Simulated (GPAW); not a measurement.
# Ge K ELNES/XANES of Cu2HgGeS4 (I-42m) from DFT, part 2 of 2

What does one-electron theory with a core hole give for the Ge K edge of Cu2HgGeS4 (I-42m)?

GPAW 26.7.0; X-ray absorption from dipole matrix elements to empty bands, plane-wave PAW LDA.

So far. Step 2 (The field without a hole): The mesh shows no gap, so the system is treated as a metal and the core electron is put at the Fermi level (neutral cell).

## Step 4: Spectrum with XCH, Ge atom 2

The holes are 5.5 Å apart. In GPAW the data set carries the hole's charge, so charge=0 means a charged cell and charge=-1 a neutral one. The excited electron is kept in the cell, where it fills the lowest empty states and screens the hole. After the field has converged, empty bands are computed with the density fixed and the dipole matrix elements are summed.

The absorber has 4 S at 2.28 Å (tetrahedral, site symmetry -42m).

Input file xas.py:

```python
import numpy as np
from ase import Atoms
from ase.parallel import parprint, paropen
from gpaw import GPAW, PW, FermiDirac, Mixer, MixerDif, setup_paths
from gpaw.test import gen
setup_paths.insert(0, '.')
gen('Ge', name='fch1s', xcname='LDA', corehole=(1, 0, 1), write_xml=True)
from gpaw.mpi import world
world.barrier()

atoms = Atoms('HgGeCu2S4',
    cell=[[-5.4873, 0, 0],
     [0, 5.4873, 0],
     [2.74365, -2.74365, -5.27115]],
    scaled_positions=[[0, 0, 0],
     [0.5, 0.5, 0],
     [0.25, 0.75, 0.5],
     [0.75, 0.25, 0.5],
     [0.4, 0.4, 0.2642],
     [0.1358, 0.6, 0.7358],
     [0.8642, 0.8642, 0.2642],
     [0.6, 0.1358, 0.7358]],
    pbc=True)
atoms.calc = calc = GPAW(legacy_gpaw=True, mode=PW(430, force_complex_dtype=True), xc='LDA', setups={1: 'fch1s'},
    kpts={'size': (5, 5, 5), 'gamma': True}, occupations=FermiDirac(0.1),
    charge=-1, mixer=Mixer(0.1, 5, 50), maxiter=150,
    convergence={'density': 0.0001, 'eigenstates': 1e-6}, txt='scf.txt')
energy = atoms.get_potential_energy() + calc.get_reference_energy()
ef = calc.get_fermi_level()
out = dict(energy=energy, fermi=ef, forces=atoms.get_forces().tolist())
parprint(f'all-electron energy {energy:.4f} eV, Fermi level {ef:.4f} eV')
ev = np.array([[calc.get_eigenvalues(k, s) for k in range(len(calc.get_ibz_k_points()))] for s in range(calc.get_number_of_spins())])
out['homo'], out['lumo'], out['counts'] = ev[ev < ef].max(), ev[ev > ef].min(), sorted(set((ev < ef).sum((0, 2)).tolist()))
out['filled'] = (ev[:, 0] < ef).sum(1).tolist()

from ase.units import Ha
from gpaw.xas import dipole_matrix_elements
nb = int(calc.get_number_of_electrons() / 2) + 97
top, nb = nb, nb + 8 + nb // 12
nscf = calc.fixed_density(kpts={'size': (5, 5, 5), 'gamma': True}, nbands=nb,
    convergence={'bands': top, 'eigenstates': 5e-3}, maxiter=60, txt='nscf.txt')
cell = atoms.cell.array
ops = [cell.T @ U.T @ np.linalg.inv(cell.T) for U in nscf.wfs.kd.symmetry.op_scc]
E = np.arange(-6, 34, 0.1)
fwhm = np.interp(E, [4, 25], [1.96, 3.5])
Y, X, zero, highest = 0, 0, 1e9, 1e9
for spin in range(nscf.get_number_of_spins()):
    wfs = nscf.wfs
    mine = wfs.bd.get_slice()  # this rank's bands
    A = dipole_matrix_elements(wfs.setups[1])
    eps = np.zeros((wfs.kd.nibzkpts, nb))
    d = np.zeros((3, A.shape[1], wfs.kd.nibzkpts, nb), complex)
    for kpt in wfs.kpt_u:
        if kpt.s == spin and 1 in kpt.P_ani:
            eps[kpt.k, mine] = kpt.eps_n * Ha
            d[:, :, kpt.k, mine] = (kpt.weight * wfs.nspins / 2) ** 0.5 * np.inner(A, kpt.P_ani[1])
    world.sum(eps)
    world.sum(d)
    T = np.einsum('amkn,bmkn->abkn', d, d.conj()).real
    T = sum(np.einsum('ai,ijkn,bj->abkn', R, T, R) for R in ops) / len(ops)
    empty = eps > ef
    zero, highest = min(zero, eps[empty].min()), min(highest, eps[:, top - 1].min())
    lines = [(eps, T, empty)] if spin == 0 else lines + [(eps, T, empty)]
for eps, T, empty in lines:
    f = np.einsum('aakn->akn', T).reshape(3, -1)
    x = eps.ravel() - zero
    w = np.interp(x, E, fwhm) / 2.35482
    g = np.exp(-0.5 * ((E[:, None] - x) / w) ** 2) / (w * (2 * np.pi) ** 0.5)
    Y = Y + (f * empty.ravel()) @ g.T
    X = X + (f * ~empty.ravel()) @ g.T
out.update(E=E.round(2).tolist(), xas=Y.tolist(), xes=X.tolist(), zero=zero, valid=highest - zero, nk=len(eps), nb=nb)
for i in range(0, len(E), 10):
    parprint(f'{E[i]:7.2f}', *(f'{v:10.3e}' for v in Y[:, i]))
import json
with paropen('out.json', 'w') as f:
    json.dump(out, f)
```

Run with:

```
> OMP_NUM_THREADS=1 mpirun -n 4 gpaw python xas.py
```

Numbers of over 12 decimals in the logs are rounded to 6 here.

Output:

```text
Input parameters:
  charge: -1
  convergence: {density: 0.0001,
                eigenstates: 1e-06}
  kpts: {gamma: True,
         size: (5, 5, 5)}
  maxiter: 150
  mixer: {backend: pulay,
          beta: 0.1,
          method: separate,
          nmaxold: 5,
          weight: 50}
  mode: {ecut: 430.0,
         force_complex_dtype: True,
         name: pw}
  occupations: {fixmagmom: False,
                name: fermi-dirac,
                width: 0.1}
  setups: {1: fch1s}

Initialize ...

[... PAW data sets ...]

Reference energy: -711956.921521  # eV

Spin-paired calculation

[... convergence settings ...]
Symmetries present (total): 8
  [... symmetry matrices ...]

125 k-points: 5 x 5 x 5 Monkhorst-Pack grid
18 k-points in the irreducible part of the Brillouin zone
       k-points in crystal coordinates                weights
   0:     0.00000000    0.00000000    0.00000000          1/125
   1:     0.00000000    0.00000000    0.20000000          2/125
   2:     0.00000000    0.00000000    0.40000000          2/125
   3:     0.20000000    0.00000000    0.00000000          8/125
   4:     0.20000000    0.00000000    0.20000000          8/125
   5:     0.20000000    0.00000000    0.40000000          4/125
   6:     0.20000000    0.20000000   -0.20000000          4/125
   7:     0.20000000    0.20000000    0.00000000          8/125
   8:     0.20000000    0.20000000    0.40000000          8/125
   9:     0.40000000    0.00000000   -0.20000000          4/125
          ...
  17:     0.40000000    0.40000000    0.40000000          8/125

Wave functions: Plane wave expansion
  Cutoff energy: 430.000 eV
  Number of coefficients (min, max): 3197, 3232
  Pulay-stress correction: 0.000000 eV/Ang^3 (de/decut=0.000000)
  Using FFTW library
  Wavefunction extrapolation:
    Improved wavefunction reuse through dual PAW basis

Occupation numbers: Fermi-Dirac:
  width: 0.1000  # eV

Eigensolver
   Davidson(niter=2)

Densities:
  Coarse grid: 32*32*32 grid
  Fine grid: 64*64*64 grid
  Total Charge: 0.000000

Density mixing:
  Method: separate
  Backend: pulay
  Linear mixing parameter: 0.1
  old densities: 5
  Width of damping distribution: 1.1
  Damping of long wavelength oscillations: 50

[... Hamiltonian set-up ...]
Number of atoms: 8
Number of atomic orbitals: 50
Number of bands in calculation: 46
Number of valence electrons: 69
Bands to converge: occupied

... initialized

Initializing position-dependent things.

Density initialized from atomic densities
Creating initial wave functions:
  46 bands from LCAO basis set

             Ge
           S      Hg
               S
                    Cu

           Cu
                      S
              S

Atomic positions and initial magnetic moments

Positions:
   0 Hg     0.000000    0.000000    0.000000    ( 0.0000,  0.0000,  0.0000)
   1 Ge    -2.743650    2.743650    0.000000    ( 0.0000,  0.0000,  0.0000)
   2 Cu     0.000000    2.743650   -2.635575    ( 0.0000,  0.0000,  0.0000)
   3 Cu    -2.743650    0.000000   -2.635575    ( 0.0000,  0.0000,  0.0000)
   4 S     -1.470048    1.470048   -1.392638    ( 0.0000,  0.0000,  0.0000)
   5 S      1.273602    1.273602   -3.878512    ( 0.0000,  0.0000,  0.0000)
   6 S     -4.017252    4.017252   -1.392638    ( 0.0000,  0.0000,  0.0000)
   7 S     -1.273602   -1.273602   -3.878512    ( 0.0000,  0.0000,  0.0000)

Unit cell:
           periodic     x           y           z      points  spacing
  1. axis:    yes   -5.487300    0.000000    0.000000    32     0.1521
  2. axis:    yes    0.000000    5.487300    0.000000    32     0.1521
  3. axis:    yes    2.743650   -2.743650   -5.271150    32     0.1647

  Lengths:   5.487300   5.487300   6.545247
  Angles:  114.782959 114.782959  90.000000

Effective grid spacing dv^(1/3) = 0.1692

iter:   1   -50.563484
iter:   2   -46.336030   -0.67  -1.13
iter:   3   -45.867220   -1.75  -1.35
iter:   4   -45.535376   -1.28  -1.41
iter:   5   -45.441911   -2.67  -1.76
iter:   6   -45.353760   -2.37  -1.87
iter:   7   -45.366908   -3.39  -2.42
iter:   8   -45.355200c  -3.79  -2.46
iter:   9   -45.351727c  -3.91  -2.70
iter:  10   -45.351355c  -4.22  -2.95
iter:  11   -45.351433c  -4.74  -3.11
iter:  12   -45.351378c  -5.62  -3.18
iter:  13   -45.351352c  -5.56  -3.39
iter:  14   -45.351336c  -6.59c -3.59
iter:  15   -45.351317c  -6.01c -3.65
iter:  16   -45.351319c  -7.11c -4.10c

Converged after 16 iterations.

Dipole moment: (-0.000000, -0.000000, 0.000000) |e|*Ang

Energy contributions relative to reference atoms: (reference = -711956.921521)

Kinetic:        +59.691962
Potential:      -57.828882
External:        +0.000000
XC:             -45.199603
Entropy (-ST):   -0.083770
Local:           -1.972910
SIC:             +0.000000
--------------------------
Free energy:    -45.393204
Extrapolated:   -45.351319

Showing only first 2 kpts
 Kpt  Band  Eigenvalues  Occupancy
  0    32      5.31890    1.99906
  0    33      5.31890    1.99906
  0    34      5.33115    1.99894
  0    35      6.83717    0.00109

  1    32      4.99858    1.99996
  1    33      4.99858    1.99996
  1    34      6.11208    0.86830
[...]
Fermi level: 6.08559

No gap
No difference between direct/indirect transitions

Forces in eV/Ang:
  0 Hg    0.00000    0.00000    0.00000
  1 Ge    0.00000    0.00000    0.00000
  2 Cu    0.00000    0.00000    0.00000
  3 Cu    0.00000   -0.00000    0.00000
  4 S     0.32473   -0.32473   -1.03645
  5 S     0.32473    0.32473    1.03645
  6 S    -0.32473    0.32473   -1.03645
  7 S    -0.32473   -0.32473    1.03645
Scalar-relativistic atomic LDA calculation for Ge (Germanium, Z=32)
Core hole in 1s state (1s occupation: 1.0)
600 radial gridpoints.
|------------------------------------------------|
|------------------------------------------------|
[... the atom generator's iteration count ...]

Energy contributions:
-------------------------
Kinetic:    +1710.844898
XC:           -67.597811
Potential:  -3329.726068
-------------------------
Total:      -1686.478981

state      eigenvalue         ekin         rmax
-----------------------------------------------
1s^1.0 :  -416.103699   523.355709        0.031
2s^2.0 :   -53.782400   103.896801        0.173
2p^6.0 :   -48.117020   102.755257        0.137
3s^2.0 :    -7.160435    24.110857        0.528
3p^6.0 :    -5.251718    22.074494        0.522
3d^10.0:    -1.883494    17.161147        0.474
4s^2.0 :    -0.854104     3.249899        1.605
4p^2.0 :    -0.499182     2.192049        1.892
-----------------------------------------------
(units: Bohr and Hartree)

Generating PAW setup
Kinetic energy of the core from tauc = 1717.033517
Cutoffs:
rc(s)=1.900
rc(p)=1.900
rc(d)=1.900
rc(vbar)=1.710
rc(comp)=1.900
rc(nct)=1.900

Kinetic energy of the core states: 1699.961004
Charge: 1.0
Core electrons: 27.0
Valence electrons: 4.0
Pseudo-core charge: 1.602677
Shape function alpha=2.770
Pseudo-electron charge 5.996832
state    eigenvalue         norm
--------------------------------
4s(2) :    -0.854104     1.171742
*s    :     0.145896
4p(2) :    -0.499182     1.025335
*p    :     0.500818
*d    :     0.000000
--------------------------------

Diagonalizing with gridspacing h=0.050

state   all-electron     PAW
-------------------------------
4s:      -0.854104    -0.854489
4p:      -0.499182    -0.499521
*d:                   -0.122195
*f:                   -0.020524
-------------------------------
<dir> UserWarning: Initial realspace grid (27,27,32) inconsistent with symmetries.
  warnings.warn(
<dir> UserWarning: Initial realspace grid (27,27,32) inconsistent with symmetries.
  warnings.warn(
<dir> UserWarning: Using symmetrized grid: (32,32,32).

  warnings.warn('Using symmetrized grid: ({},{},{}).\n'.format(*N_c))
<dir> UserWarning: Using symmetrized grid: (32,32,32).

  warnings.warn('Using symmetrized grid: ({},{},{}).\n'.format(*N_c))
<dir> UserWarning: Initial realspace grid (27,27,32) inconsistent with symmetries.
  warnings.warn(
<dir> UserWarning: Using symmetrized grid: (32,32,32).

  warnings.warn('Using symmetrized grid: ({},{},{}).\n'.format(*N_c))
<dir> UserWarning: Initial realspace grid (27,27,32) inconsistent with symmetries.
  warnings.warn(
<dir> UserWarning: Using symmetrized grid: (32,32,32).

  warnings.warn('Using symmetrized grid: ({},{},{}).\n'.format(*N_c))
all-electron energy -712002.2728 eV, Fermi level 6.0856 eV
[...]
31.00  8.827e-08  8.827e-08  9.105e-08
  32.00  8.726e-08  8.726e-08  7.904e-08
  33.00  9.036e-08  9.036e-08  7.396e-08
```

It took 40 s on 4 MPI ranks of Intel Xeon Platinum 8488C (Sapphire Rapids), shared host; peak memory 0.35 GiB; 2.6 min of CPU time.

The Ge K spectrum, Ge atom 2, excited-electron core hole (neutral cell) (energy from the lowest empty level; intensity scaled to a mean of 1 over the first 20 eV; polarised curves are means over the symmetry-equivalent atoms):

```tsv
E (eV)	isotropic	ε ⊥ c	ε ∥ c
-2.0	0.00	0.00	0.00
-1.0	0.05	0.04	0.07
0.0	0.51	0.49	0.54
1.0	2.05	2.26	1.64
2.0	2.92	3.19	2.39
3.0	1.85	1.63	2.30
4.0	1.18	0.96	1.62
5.0	0.87	0.78	1.06
6.0	0.56	0.49	0.69
7.0	0.56	0.56	0.57
8.0	0.71	0.79	0.54
9.0	0.85	0.93	0.69
10.0	0.90	0.92	0.87
11.0	0.85	0.83	0.90
12.0	0.80	0.78	0.83
13.0	0.81	0.79	0.83
14.0	0.82	0.81	0.86
15.0	0.83	0.80	0.87
16.0	0.79	0.78	0.83
17.0	0.71	0.72	0.69
18.0	0.63	0.65	0.59
19.0	0.59	0.59	0.58
20.0	0.59	0.58	0.62
21.0	0.63	0.61	0.68
22.0	0.70	0.69	0.73
23.0	0.76	0.76	0.75
24.0	0.78	0.79	0.74
25.0	0.77	0.78	0.73
26.0	0.75	0.76	0.73
27.0	0.72	0.73	0.72
28.0	0.69	0.68	0.71
29.0	0.66	0.64	0.69
30.0	0.61	0.59	0.65
31.0	0.56	0.56	0.57
```

Main maxima below 30 eV (height): 1.8 eV (2.95), 10.0 eV (0.90) and 24.0 eV (0.78). A K edge sees empty p states on the absorber.

The energy difference (zero at 11118 eV) isn't read as a photon energy: for so heavy an absorber the terms left out (the hole's spin, the functional's error) amount to tens of eV or more.

## Step 5: What came out

| Item | Value |
| --- | --- |
| absorber and edge | Ge K, atom 2 of the ground-state input (counted from 1) |
| surroundings | 4 S at 2.28 Å (tetrahedral, site symmetry -42m) |
| highest intensity below 24 eV | 1.8 eV above the zero, height 2.95 |

The Ge K edge of atom 2, with 4 S at 2.28 Å (tetrahedral, site symmetry -42m), has its highest intensity of the first 24 eV at 1.8 eV above the zero, 2.9 times the mean level of the first 20 eV (Gaussian full width 1.96 eV up to 4 eV, rising linearly to 3.5 eV at 25 eV). At the Ge K edge of atom 2 polarisation matters most near 1.6 eV, where the curves differ by 1.0 on this scale. The script folds with a Gaussian, whereas the core hole's own line is a Lorentzian, so the onset is too steep and the first peak too high. The unit cell's mesh shows no gap over 0.35 eV. That is right for a metallic compound; for a small-gap or correlated insulator it would be the fault of the functional or of the assumed magnetic order, and the hole would be screened too well. The holes are only 5.5 Å apart, so the shape is probably not converged with cell size; no larger cell was run here. The structure is a published determination, not relaxed.

[Banner, clock and machine lines of the logs are left out without a mark of their own.]

[Logs are printed without paths, hosts, clocks, repeated set-up lines and the standing remarks that a program may print on its own settings, such as how far it seeks lower states.]

[Hosts, paths, dates, database ids (printed as entryN), source tags and the programs' standing remarks are cut or masked in the printed files.]

[Lists of maxima count a maximum above −3 eV only where it reaches 4 % of the highest in the window and stands out from its surroundings by 2 % of it (1.5 % where it reaches 55 %); shoulders and weaker maxima are passed over, and of the rest the first, up to two pre-edge ones and the few strongest are named.]
